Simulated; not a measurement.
# SiC (F-43m): V_C (C site 1), q = +1, part 2 of 2

One charge state (+1) of a vacancy in SiC (F-43m), run in a cell of 64 host atoms with 1 C taken out.

Plane-wave PAW DFT, PBE; relaxation and single points of a defect supercell at fixed charge in a uniform background.

So far: The structure; Relaxation, PBE.

## (3) Levels and charges at this geometry

Level of this step: plane-wave PAW DFT, PBE; single point of a charged defect supercell on the structure relaxed with PBE.

Defect states can disperse in a cell of this size, so the energy is taken again at a 2×2×2 shifted mesh, on the relaxed structure. This run also reports how far each state near the gap is spread, and the spin density at the nuclei.

The sampling is now a 2×2×2 shifted mesh.

The input, qp1_M1.point/input.yaml:

```yaml
crystal:
  checkpoint: "../qp1_M1.relax_smeared.run"
  host: checkpoint
total_charge: 1
basis:
  ecutwfc: 420
  xc_grid: 2
hamiltonian:
  xc: pbe
kpoints:
  mp_grid: { grid: [2, 2, 2], shift: [0.5, 0.5, 0.5] }
magnetization:
  spin_polarized: true
  initial_magnetization: 1
  spin_locking: { lock_magnetization: hard }
scf:
  occupations: { method: fermi_dirac, width: 0.01 }
  max_iter: 60
output:
  forces: true
  eigenvalues: true
  charged_corrections:
    epsilon: 7.0
    static_epsilon: 10.39
    defect_position: [0.375, 0.375, 0.375]
  eigenstates: { localisation: true }
  populations: true
  efg: {}
checkpoint:
  read: "../qp1_M1.relax_smeared.run"
  write: "../qp1_M1.point.run"
  compress: false
  write_wavefunctions: false
  write_every: 100000
```

Run with:

```bash
$ dft run input.yaml --threads 4 --pin off --max-ram 9420MiB --backend cpu --events-out ev --progress --plain --runs-dir out
```

Numbers of over 12 decimals in the logs are rounded to 6 here.

Output:

```text
[...]
crystal.checkpoint: the structure is that of <dir>, a `relax` run, at its step 8: its result, under pbe at a charge of 1 e; 63 atoms read, 0 with a starting moment; crystal.structure_sha256 for this input is
[...]
Crystal: 63 atoms, lattice volume = 672.097 Å³
Basis set: ecut = 420 eV, 13205 PW (Γ), exchange–correlation on 120×120×120 points (8 copies of the dense FFT grid, shifted against one another)
Bands: 189, of which v1, the nominal top of the filled ones, is band 126 counted from 1 (125 counted from 0)
Symmetry: 1 space group operations
[...]
k-points: 4 of 8 (time reversal used)
[...]
Stability of the state it starts from, as read at its close in the collinear treatment: not read negative (Ritz values of 1 − χ₀K, real part plus size of imaginary part, from 0.90 to 1.5, by its mixing steps under no symmetry); [...]
Starting moments: Σ|m| = 1 μB on 63 of 63 sites; this step starts from the density that it was given
[...]
iter 1 solved again at ethr=2.57e-4 eV; its pass at ethr=3.10e-3 eV (dr2=6.46e-1 eV) is discarded
[...]
SCF iter   9: F=-28144.361928 eV  HF=-28144.361928 eV  |F-HF|=2.44e-10  |Δ(HF+E_count)|=   1.11e-8  Δρ=1.79e-7 (↑1.67e-7 ↓1.79e-7)  dr2=8.25e-10  dr2_m=4.28e-11  M=1.000 μB ∫|m|=1.061 μB  ethr=2.99e-12  ⟨swp⟩=3.0  Hψ=3296  notcnv=0
SCF 1 converged in 9 iterations: F = -28144.361928 eV  dr2 = 8.25e-10
[...]
SCF converged after 9 iterations
[...]
Magnetization: 1.0000 μB (126.0000 up, 125.0000 down)
Absolute magnetization: 1.0618 μB (∫|ρ↑−ρ↓|, with the PAW one-centre terms)
[...]
Per-site moments (μB) at R_I (Å): [(0.000588546, 0.779065), (0.00140522, 0.777467), (0.00150547, 0.777213), [... 60 left out ...]
Free energy (F): -28144.361928 eV
[...]
Internal energy: -28144.361928 eV  (E = F + TS)
E sigma→0 (E₀):  -28144.361928 eV
Fermi energy:    11.017853 (↑ 11.113249, ↓ 9.979681) eV
[...]
--- Forces (eV/Å), atoms counted from 1 ---
  atom   1  Si     0.30739333     0.30653723     0.09629895
  atom   2  Si     0.48032534    -0.23940332    -0.11582652
  [... 2 atoms left out ...]
  atom   5  C     -0.29797341     0.04108665     0.20604090
  [... 1 atom left out ...]
  atom   7  C      0.04474821    -0.29603981     0.20366046
  [... 3 atoms left out ...]
  atom  11  Si     0.28055612    -0.28071709    -0.47435539
  [... 1 atom left out ...]
  atom  13  C     -0.23091845     0.23098334     0.03847238
  atom  14  C     -0.04302252     0.29752330     0.20703948
  [... 3 atoms left out ...]
  atom  18  Si     0.28200177     0.28164958     0.47335825
  [... 1 atom left out ...]
  atom  20  C     -0.29627535    -0.04259316    -0.20630162
  [... 12 atoms left out ...]
  atom  33  Si    -0.27836681     0.27962251    -0.47190068
  [... 2 atoms left out ...]
  atom  36  C      0.29419491    -0.04309513     0.20319583
  [... 19 atoms left out ...]
  atom  56  Si    -0.28309912    -0.28249571     0.47499002
  [... 7 atoms left out ...]
  max |Σ_I F_I| component: 1.03e-7 eV/Å
--- PAW observables at the nuclei: V_zz in 10²¹ V/m², potentials from the cell's mean, atoms counted from 1 ---
  [... 8 lines on atoms farther from the defect left out ...]
  atom   5  C  V_zz =    +0.538630   η = 0.4847   by run symmetry: allowed
            electrostatic potential = -418.059091 V   contact ρ = 867.082120 e/Å³   contact ρ_s (e/Å³): all electrons +0.046158, valence +0.047361
  [... 2 lines on atoms farther from the defect left out ...]
  atom   7  C  V_zz =    +0.539540   η = 0.4832   by run symmetry: allowed
[...]
atom  11  Si V_zz =    +6.702320   η = 0.0110   by run symmetry: allowed
[...]
atom  13  C  V_zz =    +0.554036   η = 0.5702   by run symmetry: allowed
[...]
atom  14  C  V_zz =    +0.539100   η = 0.4844   by run symmetry: allowed
[...]
atom  18  Si V_zz =    +6.702135   η = 0.0101   by run symmetry: allowed
[...]
atom  20  C  V_zz =    +0.539251   η = 0.4861   by run symmetry: allowed
[...]
atom  33  Si V_zz =    +6.689294   η = 0.0107   by run symmetry: allowed
[...]
atom  36  C  V_zz =    +0.539393   η = 0.4831   by run symmetry: allowed
[...]
atom  56  Si V_zz =    +6.713786   η = 0.0102   by run symmetry: allowed
[...]
--- Charged-cell corrections in eV (Makov–Payne, q = +1.000 e, ε = 7.000 of the electrons, 10.390 with the ions) ---
[...]
E_corr1          = +0.333159  (monopole, q²α_M/2εL)
  F Makov-Payne    = n/a  (the rows are of the electrons' constant alone; dft place-levels tells what screens the charge)
[...]
--- Band table (eV; the first three rows and the last of 8) ---
[...]
[... further k-points left out ...]
--- Löwdin populations: 63 sites ---
  site symbol       q [e]    m [muB]
     0     Si      2.9411     0.0044
     1     Si      2.9333     0.0056
  [... 2 atoms left out ...]
     4      C      4.9428     0.0040
  [... 1 atom left out ...]
     6      C      4.9428     0.0040
  [... 3 atoms left out ...]
    10     Si      3.1558     0.1373
  [... 1 atom left out ...]
    12      C      4.9343     0.0053
    13      C      4.9428     0.0040
  [... 3 atoms left out ...]
    17     Si      3.1558     0.1374
  [... 1 atom left out ...]
    19      C      4.9428     0.0040
  [... 12 atoms left out ...]
    32     Si      3.1563     0.1373
  [... 2 atoms left out ...]
    35      C      4.9427     0.0040
  [... 19 atoms left out ...]
    55     Si      3.1553     0.1374
  [... 7 atoms left out ...]
  spilling = 0.009719 (of n_electrons = 251.000000)
```

Run time: 63 s. Hardware: 4 threads of Arm Neoverse V2, shared host; peak memory 2.8 GiB; 4.1 min of CPU time.

Reading the cycles: dr2 is the Hartree energy of the density residual (eV), the measure of convergence; HF is the Harris–Foulkes estimate of the energy, which meets the free energy F at convergence.

Under PBE at a 2×2×2 shifted mesh the largest force component on this structure is 0.48 eV/Å, so it isn't at rest in these settings.

From eigenstates.tsv, first k-point; energies on the run's zero. The participation number counts the atoms that a state is spread over, of 63; bands count from 0.

```
spin  band  energy (eV)  occupation  participation  largest share on  share
down   119        8.395        1.00           33.3               C63   0.08
down   120        8.396        1.00           30.6               C63   0.09
down   121        8.538        1.00           43.0               C47   0.04
down   122        8.806        1.00           42.9               C23   0.04
down   123        8.808        1.00           41.6                C6   0.04
down   124        8.846        1.00           20.0              Si33   0.10
down   125       11.113        0.00           14.7              Si56   0.22
down   126       11.388        0.00           53.2              Si18   0.06
down   127       11.484        0.00           49.1              Si33   0.06
down   128       11.791        0.00           14.2              Si18   0.21
down   129       11.824        0.00           14.3              Si11   0.17
  up   120        8.386        1.00           30.2               C63   0.10
  up   121        8.533        1.00           43.0               C47   0.04
  up   122        8.708        1.00           22.7              Si33   0.09
  up   123        8.797        1.00           42.3               C23   0.05
  up   124        8.799        1.00           41.4                C6   0.04
  up   125       10.923        1.00           12.3              Si56   0.25
  up   126       11.304        0.00           35.3              Si18   0.11
  up   127       11.389        0.00           26.0              Si11   0.11
  up   128       11.605        0.00           19.5              Si18   0.18
  up   129       11.672        0.00           25.4              Si33   0.12
  up   130       11.747        0.00           44.6              Si56   0.08
```

Under PBE at the first k-point of a 2×2×2 shifted mesh, the highest filled state is spin up, spread over 12 of 63 atoms, and the lowest empty one, 0.19 eV above it, is spin down, spread over 15 of 63 atoms.

Valence electrons by atom (Löwdin), nearest atoms first, with the excess over far atoms of the same element, which can also hold differences between inequivalent host sites (the log counts sites from 0):

```
atom  distance from the centre (Å)  electrons  excess
Si11                          2.03      3.156   0.210
Si33                          2.03      3.156   0.210
Si18                          2.03      3.156   0.210
Si56                          2.03      3.155   0.209
  C5                          3.09      4.943  -0.020
 C14                          3.09      4.943  -0.020
 C13                          3.09      4.934  -0.028
  C7                          3.09      4.943  -0.020
```

The atoms' spheres hold 0.23 of the 1 μB, none over 0.03 μB.

Contact couplings A = (2/3) μ0 ge μB gN μN ρs / (2S h), for each element's most abundant magnetic isotope:

```
atom  isotope  distance from the centre (Å)  contact spin density (e/Å³)  A (MHz)
Si33     29Si                          2.03                        0.737    -97.1
Si18     29Si                          2.03                        0.736    -96.9
Si11     29Si                          2.03                        0.735    -96.9
Si56     29Si                          2.03                        0.734    -96.7
 C31      13C                          6.19                        0.301     50.2
 C55      13C                          6.19                        0.301     50.2
 C47      13C                          6.19                        0.285     47.5
 C63      13C                          7.58                        0.101     16.8
Si59     29Si                          4.79                        0.119    -15.6
Si57     29Si                          4.79                        0.119    -15.6
```

From the caveats of place-levels on the PBE run of this state at a 2×2×2 shifted mesh, each cut to its opening words:

- charge +1 (1 μB): how wide its charge is, is not read beside other atoms or cores, and a band state would take no correction
- charge +1 (1 μB): the host's ions (past the first shell or, of a walk that freed a part, those that it held) aren't shown at rest: they stand up to 0.030 Å off their sites, 0.95 [...]

## (4) Summary of results

| Item | Value |
| --- | --- |
| charge | +1 |
| total moment | 1.00 μB, locked in the input |
| energy gained in the first finished relaxation of this state as set up | 2.52 eV, from the randomly displaced start |
| largest displacement from the ideal sites | 0.14 Å |
| atoms nearest to the centre | Si 2.03, Si 2.03, Si 2.03, Si 2.03, C 3.09, C 3.09, C 3.09, C 3.09, C 3.09, C 3.09, C 3.09, C 3.09, C 3.09, C 3.09 Å |
| correction by place-levels, image charge and alignment (PBE) | 0.01 eV |
| highest filled state at the first k-point | spin up, spread over 12 of 63 atoms |
| lowest empty state at the first k-point | 0.19 eV above it, spin down, spread over 15 of 63 atoms |

At charge +1 the cell relaxes by 2.52 eV from its start (a figure that depends in part on that start) in its first finished relaxation; after the last one (PBE) atoms stand up to 0.14 Å from the ideal sites; at the first k-point the highest filled state is spread over 12 of 63 atoms and the lowest empty one lies 0.19 eV above it. place-levels (PBE) holds charge +1 at 1 μB, and puts (+1/0) at 1.53 eV (with band filling) above the valence top, with a gap of 1.37 eV. The energy fell by 2.519 eV from the randomly displaced start; against the sites as typed, Si56 ends farthest off, by 0.14 Å, once the mean shift is taken out. Against a neutral run at the same places, place-levels reads the difference in charge as wide (2.34 Å where it is widest against the cell, wide from 1.52 Å); the carrier so read can be that of either run. Keep in mind: the images are only 8.8 Å apart; PBE makes the gap too small and tends to spread out bound carriers; force components of up to 0.48 eV/Å remain in a run at the final settings.

[Logs are printed without paths, hosts, clocks, repeated set-up lines and the standing remarks that a program may print on its own settings, such as how far it seeks lower states.]

[Hosts, paths, dates, database ids (printed as entryN), source tags and the programs' standing remarks are cut or masked in the printed files.]

[A defect's name tells the site on which it was built; relaxed atoms can leave that site.]

[For some hosts the program warned that the k-mesh of the response run may be too coarse for force constants and the static dielectric constant; such warnings are not shown here.]
